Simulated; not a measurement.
# Germanium under biaxial strain, [001] free, part 2 of 3

How do the gap, the valleys and the masses of Germanium change in a film strained to its substrate, grown along [001]? The cell was relaxed beforehand at this level; its volume lies 0.7 % over that of the starting entry.

DFT r2SCAN, spin-orbit coupling, plane waves, PAW; PAW set soft_1.

So far, gap on the ground-state mesh (eV): step 2 (tight relaxation) 0.281; step 4 (band edges, strain +0 %) 0.281; step 6 (band edges, strain -0.5 %) 0.322; step 8 (band edges, strain +0.5 %) 0.192.

## Step 10: Band edges, strain -1 %

Contents of input.yaml:

```yaml
crystal:
  lattice:
    - [0.0, 2.8072990042, 2.8550066393]
    - [2.8072990042, 0.0, 2.8550066393]
    - [2.8072990042, 2.8072990042, 0.0]
  atoms:
    - { symbol: Ge, position: [0.5, 0.5, 0.5] }
    - { symbol: Ge, position: [0.75, 0.75, 0.75] }
kpoints:
  mp_grid: { grid: [8, 8, 8] }
hamiltonian:
  xc: r2scan
  pseudopotentials: { kind: paw_fr, paw: { folder: soft_1 } }
scf:
  occupations: { method: gaussian, width: 0.01 }
  n_extra_bands: 16
output:
  eigenvalues: true
  eigenstates:
    kpoints:
      - [0.0, 0.0, 0.0]
      - [0.0, 0.003574364, 0.003574364]
      - [0.003574364, 0.0, 0.003574364]
      - [0.003635107, 0.003635107, 0.0]
      - [0.002527457, 0.002527457, 0.005054914]
      - [-0.002527457, 0.002527457, 0.0]
      - [0.002570409, 0.005097866, 0.002527457]
      - [-0.002570409, -4.2952e-05, 0.002527457]
      [... 257 more points cut here ...]
magnetization:
  noncollinear: true
  spin_orbit: true
checkpoint:
  read: start.run
  write: ck
  compress: false
  write_wavefunctions: false
  write_every: 100000
```

Run with:

```
dft run input.yaml --threads 4 --pin off --max-ram 9216MiB --backend cpu --events-out ev --progress --plain --runs-dir out
```

Numbers of over 12 decimals in the logs are rounded to 6 here.

Output:

```text
[...]
Crystal: 2 atoms, lattice volume = 45.000 Å³
Basis set: ecut = 500 eV, 1163 PW (Γ), exchange–correlation on 120×120×120 points (64 copies of the dense FFT grid, shifted against one another)
Bands: 44, of which v1, the nominal top of the filled ones, is band 28 counted from 1 (27 counted from 0)
Symmetry: 16 space group operations + 16 with time reversal
[...]
k-point 0: bands = [... 24 lower, 8.4943, 8.4943, 8.5712, 8.5712, 8.9314, 8.9314, 11.0120, 11.0120, ... 12 higher]
  k-point 1: bands = [... 24 lower, 7.9669, 7.9669, 8.1805, 8.1805, 9.7900, 9.7900, 11.5581, 11.5581, ... 12 higher]
  k-point 2: bands = [... 24 lower, 7.3797, 7.3797, 7.6041, 7.6041, 9.4070, 9.4070, 12.2407, 12.2407, ... 12 higher]
  k-point 58: bands = [... 24 lower, 5.2647, 5.2647, 5.2647, 5.2647, 9.5056, 9.5056, 9.5056, 9.5056, ... 12 higher]
[key lines of the parts left out:]
SCF converged after 2 iterations
Magnetization: |M| = 0.0000 μB,  M = (+0.0000, +0.0000, +0.0000) μB
Free energy (F): -8600.352640 eV
Fermi energy:    8.740461 eV
```

Run time: 87 s. Hardware: 4 threads of Intel Xeon at 2.50GHz (Skylake/Cascade Lake), shared host; peak memory 0.96 GiB.

Principal masses from central differences at 0.008 and 0.03 1/Å; none where several bands meet, where no mass tensor could be fitted or where the gap at the point is too small for a parabola; none for the valence maximum, since another band lies close below it and the curvature changes within a few kT or between the two step lengths. Band extrema:

| band | point | k1 | k2 | k3 | valleys in the zone | degeneracy | E - E_VBM (eV) | direct gap there (eV) | m1 (m_e) | m2 (m_e) | m3 (m_e) | DOS mass of one valley (m_e) | conductivity mass (m_e) | non-parabolicity (1/eV) |
| --- | --- | --- | --- | --- | --- | --- | --- | --- | --- | --- | --- | --- | --- | --- |
| conduction | Γ | 0 | 0 | 0 | 1 | 2 | 0.3603 | 0.3603 | 0.0201 | 0.0201 | 0.0252 | 0.0217 | 0.0216 | 2.3 |
| conduction | L | 0 | 0.5 | 0 | 4 | 2 | 0.339 | 1.853 | 0.0789 | 0.0822 | 1.65 | 0.22 | 0.118 | 0.5 |
| conduction | Γ-X | 0 | 0.4019 | 0.4019 | 4 | 2 | 0.575 | 3.818 | 0.184 | 0.186 | 0.899 | 0.313 | 0.252 | - |
| conduction | Γ-X | 0.4043 | 0.4043 | 0 | 2 | 2 | 0.7445 | 3.881 | 0.184 | 0.184 | 0.919 | 0.314 | 0.25 | - |
| valence | Γ | 0 | 0 | 0 | 1 | 2 | 0 | 0.3603 | - | - | - | - | - | - |

The gap is 0.339 eV, +58 meV against the first member of the series.

## Step 11: Cell, strain +1 %

The cell differs from the one that the last finished run ended in (a 4.004 → 4.017 Å, b 4.004 → 4.017 Å, c 3.970 → 4.050 Å, α 60.3 → 59.7°, β 60.3 → 59.7°, γ 59.4 → 60.6°).

input.yaml, the sections that differ from step 10:

```yaml
crystal:
  lattice:
    - [0.0, 2.8640121154, 2.8163044803]
    - [2.8640121154, 0.0, 2.8163044803]
    - [2.8640121154, 2.8640121154, 0.0]
  atoms:
    - { symbol: Ge, position: [0.5, 0.5, 0.5] }
    - { symbol: Ge, position: [0.75, 0.75, 0.75] }
scf:
  occupations: { method: gaussian, width: 0.02 }
output:
  forces: true
  stress: true
  eigenvalues: true
# kpoints, hamiltonian, magnetization: as in step 10
# checkpoint: removed
```

Output:

```text
[...]
Crystal: 2 atoms, lattice volume = 46.202 Å³
Basis set: ecut = 500 eV, 1211 PW (Γ), exchange–correlation on 120×120×120 points (64 copies of the dense FFT grid, shifted against one another)
Bands: 36, of which v1, the nominal top of the filled ones, is band 28 counted from 1 (27 counted from 0)
[...]
k-point 0: bands = [... 24 lower, 8.1296, 8.1296, 8.2300, 8.2300, 8.3271, 8.3271, 10.6511, 10.6511, ... 4 higher]
  k-point 1: bands = [... 24 lower, 7.6323, 7.6323, 7.8419, 7.8419, 9.3091, 9.3091, 11.1819, 11.1819, ... 4 higher]
  k-point 2: bands = [... 24 lower, 7.0628, 7.0628, 7.2815, 7.2815, 8.9607, 8.9607, 11.8572, 11.8572, ... 4 higher]
  k-point 58: bands = [... 24 lower, 4.8502, 4.8502, 4.8502, 4.8502, 8.9958, 8.9958, 8.9958, 8.9958, ... 4 higher]
[key lines of the parts left out:]
SCF converged after 6 iterations
Magnetization: |M| = 0.0000 μB,  M = (+0.0000, +0.0000, +0.0000) μB
Free energy (F): -8600.352846 eV
Fermi energy:    8.278572 eV
P = ⅓ Tr σ = -0.9119 GPa (-9.119 kbar)
```

Wall time 28 s (4 threads); peak memory 0.71 GiB.

With a free strain of -0.68 %, built into this cell, the stress on the free axis is gone.

## Step 12: Band edges, strain +1 %

input.yaml, the sections that differ from step 11:

```yaml
scf:
  occupations: { method: gaussian, width: 0.01 }
  n_extra_bands: 16
output:
  eigenvalues: true
  eigenstates:
    kpoints:
      - [0.0, 0.0, 0.0]
      - [0.0, 0.003646573, 0.003646573]
      - [0.003646573, 0.0, 0.003646573]
      - [0.00358583, 0.00358583, 0.0]
      - [0.002578517, 0.002578517, 0.005157034]
      - [-0.002578517, 0.002578517, 0.0]
      - [0.002535565, 0.005114082, 0.002578517]
      - [-0.002535565, 4.2952e-05, 0.002578517]
      [... 257 more points cut here ...]
checkpoint:
  read: start.run
  write: ck
  compress: false
  write_wavefunctions: false
  write_every: 100000
# crystal, kpoints, hamiltonian, magnetization: as in step 11
```

Output:

```text
[...]
Crystal: 2 atoms, lattice volume = 46.202 Å³
Basis set: ecut = 500 eV, 1211 PW (Γ), exchange–correlation on 120×120×120 points (64 copies of the dense FFT grid, shifted against one another)
Bands: 44, of which v1, the nominal top of the filled ones, is band 28 counted from 1 (27 counted from 0)
Symmetry: 16 space group operations + 16 with time reversal
[...]
k-point 0: bands = [... 24 lower, 8.1297, 8.1297, 8.2301, 8.2301, 8.3272, 8.3272, 10.6511, 10.6511, ... 12 higher]
  k-point 1: bands = [... 24 lower, 7.6324, 7.6324, 7.8420, 7.8420, 9.3092, 9.3092, 11.1820, 11.1820, ... 12 higher]
  k-point 2: bands = [... 24 lower, 7.0629, 7.0629, 7.2815, 7.2815, 8.9607, 8.9607, 11.8572, 11.8572, ... 12 higher]
  k-point 58: bands = [... 24 lower, 4.8502, 4.8502, 4.8502, 4.8502, 8.9958, 8.9958, 8.9958, 8.9958, ... 12 higher]
[key lines of the parts left out:]
SCF converged after 3 iterations
Magnetization: |M| = 0.0000 μB,  M = (+0.0000, +0.0000, +0.0000) μB
Free energy (F): -8600.352846 eV
Fermi energy:    8.278633 eV
```

The job ended after 85 s (4 threads; peak memory 0.98 GiB).

Principal masses from central differences at 0.008 and 0.03 1/Å; none where several bands meet, where no mass tensor could be fitted or where the gap at the point is too small for a parabola; none for the valence maximum, since another band lies close below it and the curvature changes within a few kT or between the two step lengths. Band extrema:

| band | point | k1 | k2 | k3 | valleys in the zone | degeneracy | E - E_VBM (eV) | direct gap there (eV) | m1 (m_e) | m2 (m_e) | m3 (m_e) | DOS mass of one valley (m_e) | conductivity mass (m_e) | non-parabolicity (1/eV) |
| --- | --- | --- | --- | --- | --- | --- | --- | --- | --- | --- | --- | --- | --- | --- |
| conduction | Γ | 0 | 0 | 0 | 1 | 2 | 0.0971 | 0.0971 | - | - | - | - | - | - |
| conduction | L | 0 | 0.5 | 0 | 4 | 2 | 0.2436 | 1.726 | 0.0768 | 0.0789 | 1.64 | 0.215 | 0.114 | 0.52 |
| conduction | Γ-X | 0 | 0.4031 | 0.4031 | 4 | 2 | 0.7121 | 3.798 | 0.185 | 0.187 | 0.915 | 0.316 | 0.253 | - |
| conduction | Γ-X | 0.4004 | 0.4004 | 0 | 2 | 2 | 0.5462 | 3.741 | 0.187 | 0.187 | 0.894 | 0.316 | 0.254 | - |
| valence | Γ | 0 | 0 | 0 | 1 | 2 | 0 | 0.0971 | - | - | - | - | - | - |

The gap is 0.097 eV, -184 meV against the first member of the series.

## Step 13: Cell, strain -1.5 %

The cell differs from the one that the last finished run ended in (a 4.017 → 4.001 Å, b 4.017 → 4.001 Å, c 4.050 → 3.950 Å, α 59.7 → 60.4°, β 59.7 → 60.4°, γ 60.6 → 59.2°).

input.yaml, the sections that differ from step 12:

```yaml
crystal:
  lattice:
    - [0.0, 2.7931207264, 2.864682179]
    - [2.7931207264, 0.0, 2.864682179]
    - [2.7931207264, 2.7931207264, 0.0]
  atoms:
    - { symbol: Ge, position: [0.5, 0.5, 0.5] }
    - { symbol: Ge, position: [0.75, 0.75, 0.75] }
scf:
  occupations: { method: gaussian, width: 0.02 }
output:
  forces: true
  stress: true
  eigenvalues: true
# kpoints, hamiltonian, magnetization: as in step 12
# checkpoint: removed
```

Output:

```text
[...]
Crystal: 2 atoms, lattice volume = 44.698 Å³
Basis set: ecut = 500 eV, 1131 PW (Γ), exchange–correlation on 120×120×120 points (64 copies of the dense FFT grid, shifted against one another)
Bands: 36, of which v1, the nominal top of the filled ones, is band 28 counted from 1 (27 counted from 0)
[...]
k-point 0: bands = [... 24 lower, 8.5840, 8.5840, 8.6872, 8.6872, 9.0848, 9.0848, 11.0991, 11.0991, ... 4 higher]
  k-point 1: bands = [... 24 lower, 8.0402, 8.0402, 8.2842, 8.2842, 9.9131, 9.9131, 11.6506, 11.6506, ... 4 higher]
  k-point 2: bands = [... 24 lower, 7.4414, 7.4414, 7.7103, 7.7103, 9.5186, 9.5186, 12.3403, 12.3403, ... 4 higher]
  k-point 58: bands = [... 24 lower, 5.3740, 5.3740, 5.3740, 5.3740, 9.6395, 9.6395, 9.6395, 9.6395, ... 4 higher]
[key lines of the parts left out:]
SCF converged after 6 iterations
Magnetization: |M| = 0.0000 μB,  M = (+0.0000, +0.0000, +0.0000) μB
Free energy (F): -8600.347366 eV
Fermi energy:    8.850886 eV
P = ⅓ Tr σ = 1.5113 GPa (15.113 kbar)
```

Elapsed: 24 s, on 4 threads; peak memory 0.7 GiB; 58 s of CPU time.

With a free strain of +1.02 %, built into this cell, the stress on the free axis is gone.

## Step 14: Band edges, strain -1.5 %

input.yaml, the sections that differ from step 13:

```yaml
scf:
  occupations: { method: gaussian, width: 0.01 }
  n_extra_bands: 16
output:
  eigenvalues: true
  eigenstates:
    kpoints:
      - [0.0, 0.0, 0.0]
      - [0.0, 0.003556312, 0.003556312]
      - [0.003556312, 0.0, 0.003556312]
      - [0.003647427, 0.003647427, 0.0]
      - [0.002514692, 0.002514692, 0.005029384]
      - [-0.002514692, 0.002514692, 0.0]
      - [0.00257912, 0.005093812, 0.002514692]
      - [-0.00257912, -6.4428e-05, 0.002514692]
      [... 257 more points cut here ...]
checkpoint:
  read: start.run
  write: ck
  compress: false
  write_wavefunctions: false
  write_every: 100000
# crystal, kpoints, hamiltonian, magnetization: as in step 13
```

Output:

```text
[...]
Crystal: 2 atoms, lattice volume = 44.698 Å³
Basis set: ecut = 500 eV, 1131 PW (Γ), exchange–correlation on 120×120×120 points (64 copies of the dense FFT grid, shifted against one another)
Bands: 44, of which v1, the nominal top of the filled ones, is band 28 counted from 1 (27 counted from 0)
Symmetry: 16 space group operations + 16 with time reversal
[...]
k-point 0: bands = [... 24 lower, 8.5840, 8.5840, 8.6872, 8.6872, 9.0848, 9.0848, 11.0991, 11.0991, ... 12 higher]
  k-point 1: bands = [... 24 lower, 8.0403, 8.0403, 8.2842, 8.2842, 9.9131, 9.9131, 11.6506, 11.6506, ... 12 higher]
  k-point 2: bands = [... 24 lower, 7.4415, 7.4415, 7.7103, 7.7103, 9.5186, 9.5186, 12.3403, 12.3403, ... 12 higher]
  k-point 58: bands = [... 24 lower, 5.3740, 5.3740, 5.3740, 5.3740, 9.6395, 9.6395, 9.6395, 9.6395, ... 12 higher]
[key lines of the parts left out:]
SCF converged after 3 iterations
Magnetization: |M| = 0.0000 μB,  M = (+0.0000, +0.0000, +0.0000) μB
Free energy (F): -8600.347366 eV
Fermi energy:    8.851529 eV
```

Wall time 88 s (4 threads); peak memory 0.96 GiB; 4.8 min of CPU time.

Principal masses from central differences at 0.008 and 0.03 1/Å; none where several bands meet, where no mass tensor could be fitted or where the gap at the point is too small for a parabola; none for the valence maximum, since another band lies close below it and the curvature changes within a few kT or between the two step lengths. Band extrema:

| band | point | k1 | k2 | k3 | valleys in the zone | degeneracy | E - E_VBM (eV) | direct gap there (eV) | m1 (m_e) | m2 (m_e) | m3 (m_e) | DOS mass of one valley (m_e) | conductivity mass (m_e) | non-parabolicity (1/eV) |
| --- | --- | --- | --- | --- | --- | --- | --- | --- | --- | --- | --- | --- | --- | --- |
| conduction | Γ | 0 | 0 | 0 | 1 | 2 | 0.3976 | 0.3976 | 0.022 | 0.022 | 0.0295 | 0.0242 | 0.024 | 2.1 |
| conduction | L | 0 | 0.5 | 0 | 4 | 2 | 0.3291 | 1.847 | 0.0786 | 0.0838 | 1.65 | 0.221 | 0.119 | 0.49 |
| conduction | Γ-X | 0 | 0.4017 | 0.4017 | 4 | 2 | 0.5134 | 3.819 | 0.184 | 0.186 | 0.901 | 0.314 | 0.252 | - |
| conduction | Γ-X | 0.4052 | 0.4052 | 0 | 2 | 2 | 0.7691 | 3.916 | 0.183 | 0.183 | 0.926 | 0.314 | 0.249 | - |
| valence | Γ | 0 | 0 | 0 | 1 | 2 | 0 | 0.3976 | - | - | - | - | - | - |

The gap is 0.329 eV, +48 meV against the first member of the series.

## Step 15: Cell, strain +1.5 %

The cell differs from the one that the last finished run ended in (a 4.001 → 4.020 Å, b 4.001 → 4.020 Å, c 3.950 → 4.070 Å, α 60.4 → 59.6°, β 60.4 → 59.6°, γ 59.2 → 60.8°).

input.yaml, the sections that differ from step 14:

```yaml
crystal:
  lattice:
    - [0.0, 2.8781903932, 2.8066289406]
    - [2.8781903932, 0.0, 2.8066289406]
    - [2.8781903932, 2.8781903932, 0.0]
  atoms:
    - { symbol: Ge, position: [0.5, 0.5, 0.5] }
    - { symbol: Ge, position: [0.75, 0.75, 0.75] }
scf:
  occupations: { method: gaussian, width: 0.02 }
output:
  forces: true
  stress: true
  eigenvalues: true
# kpoints, hamiltonian, magnetization: as in step 14
# checkpoint: removed
```

Output:

```text
[...]
Crystal: 2 atoms, lattice volume = 46.500 Å³
Basis set: ecut = 500 eV, 1219 PW (Γ), exchange–correlation on 120×120×120 points (64 copies of the dense FFT grid, shifted against one another)
Bands: 36, of which v1, the nominal top of the filled ones, is band 28 counted from 1 (27 counted from 0)
[...]
k-point 0: bands = [... 24 lower, 8.0249, 8.0249, 8.1787, 8.1787, 8.1796, 8.1796, 10.5542, 10.5542, ... 4 higher]
  k-point 1: bands = [... 24 lower, 7.5396, 7.5396, 7.7749, 7.7749, 9.1926, 9.1926, 11.0825, 11.0825, ... 4 higher]
  k-point 2: bands = [... 24 lower, 6.9684, 6.9684, 7.2242, 7.2242, 8.8500, 8.8500, 11.7647, 11.7647, ... 4 higher]
  k-point 58: bands = [... 24 lower, 4.7521, 4.7521, 4.7521, 4.7521, 8.8749, 8.8749, 8.8749, 8.8749, ... 4 higher]
[key lines of the parts left out:]
SCF converged after 6 iterations
Magnetization: |M| = 0.0000 μB,  M = (+0.0000, +0.0000, +0.0000) μB
Free energy (F): -8600.348088 eV
Fermi energy:    8.179169 eV
P = ⅓ Tr σ = -1.2776 GPa (-12.776 kbar)
```

Run time: 32 s. Hardware: 4 threads; peak memory 0.71 GiB; 65 s of CPU time.

With a free strain of -1.02 %, built into this cell, the stress on the free axis is gone.

## Step 16: Cell, strain -2 %

The cell differs from the one that the last finished run ended in (a 4.020 → 3.998 Å, b 4.020 → 3.998 Å, c 4.070 → 3.930 Å, α 59.6 → 60.6°, β 59.6 → 60.6°, γ 60.8 → 58.9°).

input.yaml, the sections that differ from step 15:

```yaml
crystal:
  lattice:
    - [0.0, 2.7789424486, 2.8748217165]
    - [2.7789424486, 0.0, 2.8748217165]
    - [2.7789424486, 2.7789424486, 0.0]
  atoms:
    - { symbol: Ge, position: [0.5, 0.5, 0.5] }
    - { symbol: Ge, position: [0.75, 0.75, 0.75] }
# kpoints, hamiltonian, scf, output, magnetization: as in step 15
```

Output:

```text
[...]
Crystal: 2 atoms, lattice volume = 44.402 Å³
Basis set: ecut = 500 eV, 1131 PW (Γ), exchange–correlation on 120×120×120 points (64 copies of the dense FFT grid, shifted against one another)
Bands: 36, of which v1, the nominal top of the filled ones, is band 28 counted from 1 (27 counted from 0)
[...]
k-point 0: bands = [... 24 lower, 8.6810, 8.6810, 8.8039, 8.8039, 9.2351, 9.2351, 11.1844, 11.1844, ... 4 higher]
  k-point 1: bands = [... 24 lower, 8.1093, 8.1093, 8.3919, 8.3919, 10.0340, 10.0340, 11.7416, 11.7416, ... 4 higher]
  k-point 2: bands = [... 24 lower, 7.4978, 7.4978, 7.8213, 7.8213, 9.6269, 9.6269, 12.4394, 12.4394, ... 4 higher]
  k-point 58: bands = [... 24 lower, 5.4850, 5.4850, 5.4850, 5.4850, 9.7750, 9.7750, 9.7750, 9.7750, ... 4 higher]
[key lines of the parts left out:]
SCF converged after 6 iterations
Magnetization: |M| = 0.0000 μB,  M = (+0.0000, +0.0000, +0.0000) μB
Free energy (F): -8600.339857 eV
Fermi energy:    8.959944 eV
P = ⅓ Tr σ = 2.0404 GPa (20.404 kbar)
```

Wall time 29 s (4 threads); peak memory 0.7 GiB.

With a free strain of +1.38 %, built into this cell, the stress on the free axis is gone.

## Step 17: Band edges, strain -2 %

input.yaml, the sections that differ from step 16:

```yaml
scf:
  occupations: { method: gaussian, width: 0.01 }
  n_extra_bands: 16
output:
  eigenvalues: true
  eigenstates:
    kpoints:
      - [0.0, 0.0, 0.0]
      - [0.0, 0.003538259, 0.003538259]
      - [0.003538259, 0.0, 0.003538259]
      - [0.003660337, 0.003660337, 0.0]
      - [0.002501927, 0.002501927, 0.005003854]
      - [-0.002501927, 0.002501927, 0.0]
      - [0.002588249, 0.005090176, 0.002501927]
      - [-0.002588249, -8.6322e-05, 0.002501927]
      [... 257 more points cut here ...]
checkpoint:
  read: start.run
  write: ck
  compress: false
  write_wavefunctions: false
  write_every: 100000
# crystal, kpoints, hamiltonian, magnetization: as in step 16
```

Output:

```text
[...]
Crystal: 2 atoms, lattice volume = 44.402 Å³
Basis set: ecut = 500 eV, 1131 PW (Γ), exchange–correlation on 120×120×120 points (64 copies of the dense FFT grid, shifted against one another)
Bands: 44, of which v1, the nominal top of the filled ones, is band 28 counted from 1 (27 counted from 0)
Symmetry: 16 space group operations + 16 with time reversal
[...]
k-point 0: bands = [... 24 lower, 8.6810, 8.6810, 8.8039, 8.8039, 9.2351, 9.2351, 11.1844, 11.1844, ... 12 higher]
  k-point 1: bands = [... 24 lower, 8.1093, 8.1093, 8.3919, 8.3919, 10.0340, 10.0340, 11.7416, 11.7416, ... 12 higher]
  k-point 2: bands = [... 24 lower, 7.4978, 7.4978, 7.8213, 7.8213, 9.6269, 9.6269, 12.4394, 12.4394, ... 12 higher]
  k-point 58: bands = [... 24 lower, 5.4849, 5.4849, 5.4849, 5.4849, 9.7750, 9.7750, 9.7750, 9.7750, ... 12 higher]
[key lines of the parts left out:]
SCF converged after 2 iterations
Magnetization: |M| = 0.0000 μB,  M = (+0.0000, +0.0000, +0.0000) μB
Free energy (F): -8600.339857 eV
Fermi energy:    8.960594 eV
```

Run time: 79 s. Hardware: 4 threads; peak memory 0.95 GiB.

Principal masses from central differences at 0.008 and 0.03 1/Å; none where several bands meet, where no mass tensor could be fitted or where the gap at the point is too small for a parabola; none for the valence maximum, since another band lies close below it and the curvature changes within a few kT or between the two step lengths. Band extrema:

| band | point | k1 | k2 | k3 | valleys in the zone | degeneracy | E - E_VBM (eV) | direct gap there (eV) | m1 (m_e) | m2 (m_e) | m3 (m_e) | DOS mass of one valley (m_e) | conductivity mass (m_e) | non-parabolicity (1/eV) |
| --- | --- | --- | --- | --- | --- | --- | --- | --- | --- | --- | --- | --- | --- | --- |
| conduction | Γ | 0 | 0 | 0 | 1 | 2 | 0.4312 | 0.4312 | 0.0237 | 0.0237 | 0.0335 | 0.0266 | 0.0262 | 2 |
| conduction | L | 0 | 0.5 | 0 | 4 | 2 | 0.3139 | 1.831 | 0.078 | 0.0855 | 1.64 | 0.222 | 0.119 | 0.48 |
| conduction | Γ-X | 0 | 0.4015 | 0.4015 | 4 | 2 | 0.45 | 3.82 | 0.183 | 0.186 | 0.892 | 0.312 | 0.251 | - |
| conduction | Γ-X | 0.4059 | 0.4059 | 0 | 2 | 2 | 0.7944 | 3.95 | 0.182 | 0.182 | 0.932 | 0.313 | 0.248 | - |
| valence | Γ | 0 | 0 | 0 | 1 | 2 | 0 | 0.4312 | - | - | - | - | - | - |

The gap is 0.314 eV, +33 meV against the first member of the series.

(Continued in part 3 of 3.)

[Launcher and loader lines and one remark on files are left out of these logs.]

[Logs are printed without paths, hosts, clocks, repeated set-up lines and the standing remarks that a program may print on its own settings, such as how far it seeks lower states.]

[Hosts, paths, dates, database ids (printed as entryN), source tags and the programs' standing remarks are cut or masked in the printed files.]
